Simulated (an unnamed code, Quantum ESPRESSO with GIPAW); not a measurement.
# Working through the 17O shielding tensor of K3YV2O8

A GIPAW calculation (PBEsol, plane-wave PAW, Quantum ESPRESSO with GIPAW in a patched development version; no macroscopic shape term) gives this shielding tensor, in ppm and Cartesian axes, for one O site of K3YV2O8 (atom 7; non-bridging on V; 6 neighbours; site symmetry m):

```
   -112.08      115.00      181.02
    115.00     -244.88      104.51
    202.34      116.82     -445.19
```

The cell is the P-3m1 form of a database entry, atoms relaxed, static and at 0 K.

**Task.** Find the isotropic shielding, the principal values, span and skew, and the reduced anisotropy and asymmetry.

1. The isotropic value is a third of the trace: (-112.08 − 244.88 − 445.19) / 3 = -267.4 ppm.

2. Line positions depend to first order on the symmetric part alone, (σ + σᵀ)/2. The antisymmetric part, at most 10.7 ppm here, drops out. Less the isotropic value, the symmetric part is

```
    155.30      115.00      191.68
    115.00       22.50      110.66
    191.68      110.66     -177.81
```

3. For this traceless matrix D, let p = tr(D²)/6 = 30111 and q = det(D)/2 = 1940074. With φ = arccos(q / p^(3/2)) / 3 = 22.73°, the eigenvalues are 2√p cos(φ + 120°·m): 320.1, -43.9 and -276.2. So σ11 = -543.6, σ22 = -311.3 and σ33 = 52.7 ppm.

4. Span Ω = σ33 − σ11 = 596.3 ppm. Skew κ = 3(σ_iso − σ22)/Ω = 0.22.

5. In the Haeberlen order, zz is the value farthest from σ_iso (52.7), yy the nearest (-311.3). The reduced anisotropy is σ_zz − σ_iso = 320.1 ppm and η = (σ_yy − σ_xx)/(σ_zz − σ_iso) = 0.73.

6. From the shielding alone, a static powder pattern of a rigid site is 596.3 ppm wide, with its peak 364.0 ppm from the most shielded edge; the quadrupolar coupling of this nucleus reshapes it and can swamp it.

Wall times in the study that this comes from, which may hold more runs than are used here (PBEsol, K3YV2O8, 14 atoms, k-mesh 4×4×3, cutoff 55 Ry), all on 4 MPI ranks of Arm Neoverse V1, shared host:

| program | run | wall time |
| --- | --- | --- |
| Quantum ESPRESSO | SCF | 9.6 min |
| Quantum ESPRESSO's gipaw.x | NMR shieldings | 37 min |

Each time is that of one step. Some steps read the files of earlier runs, which need not all be listed here.

[Banner, clock, file and message-heading lines were taken out of the pw.x and gipaw.x logs.]

[Logs are printed without paths, hosts, clocks, repeated set-up lines and the standing remarks that a program may print on its own settings, such as how far it seeks lower states.]

[Hosts, paths, dates, database ids (printed as entryN), source tags and the programs' standing remarks are cut or masked in the printed files.]

[This study's Quantum ESPRESSO runs used a patched development version (8.0dev).]
